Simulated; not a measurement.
## BAs (F-43m): in-plane stress against strain, fitted and tested on a withheld row

System: BAs (F-43m), 1 B and 1 As in the cell. From the study “BAs (F-43m) under biaxial strain in the (001) plane”.

Method: DFT PBE, scalar-relativistic, plane waves, PAW; PAW set soft_1. Settings shared by all rows: cutoff 420 eV. Only the zone centre was solved, so an instability at another wavevector cannot show here.

Stress is positive in compression; energies are extrapolated to zero smearing, and E0 is that at rest; the axis is the normal of the plane; the edges not held and the atoms are relaxed in each cell.

Results; the value marked ? is withheld:

| strain (%) | in-plane stress (GPa) |
| --- | --- |
| -4 | 14.01 |
| -3 | 10.11 |
| -2 | ? |
| -1 | 3.12 |
| 0 | 0.00 |
| 1 | -2.89 |
| 2 | -5.56 |
| 3 | -8.03 |
| 4 | -10.30 |

**Question.** Fit the rows given and predict the in-plane stress at strain = -2 %.

**Law.** Hooke's law makes the stress proportional to the strain at first, and higher-order elasticity bends the line, so a cubic is fitted; stress is positive in compression. In symbols, σ = c0 + c1 x + c2 x² + c3 x³, x in %, with in-plane stress in GPa.

**Fit.** Least squares on 8 rows gives c0 = -0.0010357, c1 = -3.0029, c2 = 0.11593 and c3 = -0.0022445.

| strain (%) | computed | fit | computed − fit |
| --- | --- | --- | --- |
| -4 | 14.01 | 14.009 | 0.001 |
| -3 | 10.11 | 10.112 | -0.002 |
| -1 | 3.12 | 3.120 | 0.000 |
| 0 | 0.00 | -0.001 | 0.001 |
| 1 | -2.89 | -2.890 | 0.000 |
| 2 | -5.56 | -5.561 | 0.001 |
| 3 | -8.03 | -8.027 | -0.003 |
| 4 | -10.30 | -10.301 | 0.001 |

The slope at zero strain gives a biaxial modulus of −100 c1 = 300 GPa in the (001) plane.

**Prediction.** At strain = -2 % the law predicts 6.486 GPa. The computed value is 6.49 GPa, within one unit of its last digit of the prediction. The row lies between fitted rows, so this is an interpolation. The miss is of the size of the rounding of the printed values.

Wall times in the study that this comes from, which may hold more runs than are used here (PBE, BAs, 2 atoms, cutoff 420 eV), all on 4 threads of Arm Neoverse V2, shared host:

| run | k-mesh | runs | wall time |
| --- | --- | --- | --- |
| cell relaxation | 10×10×10 | 1 | 2 s |
| cell relaxation | 12×12×12 | 9 | 2.5 to 6.5 s each |
| DFPT phonons | 12×12×12 | 9 | 19 to 70 s each |

[Hosts, paths, dates, database ids (printed as entryN), source tags and the programs' standing remarks are cut or masked in the printed files.]
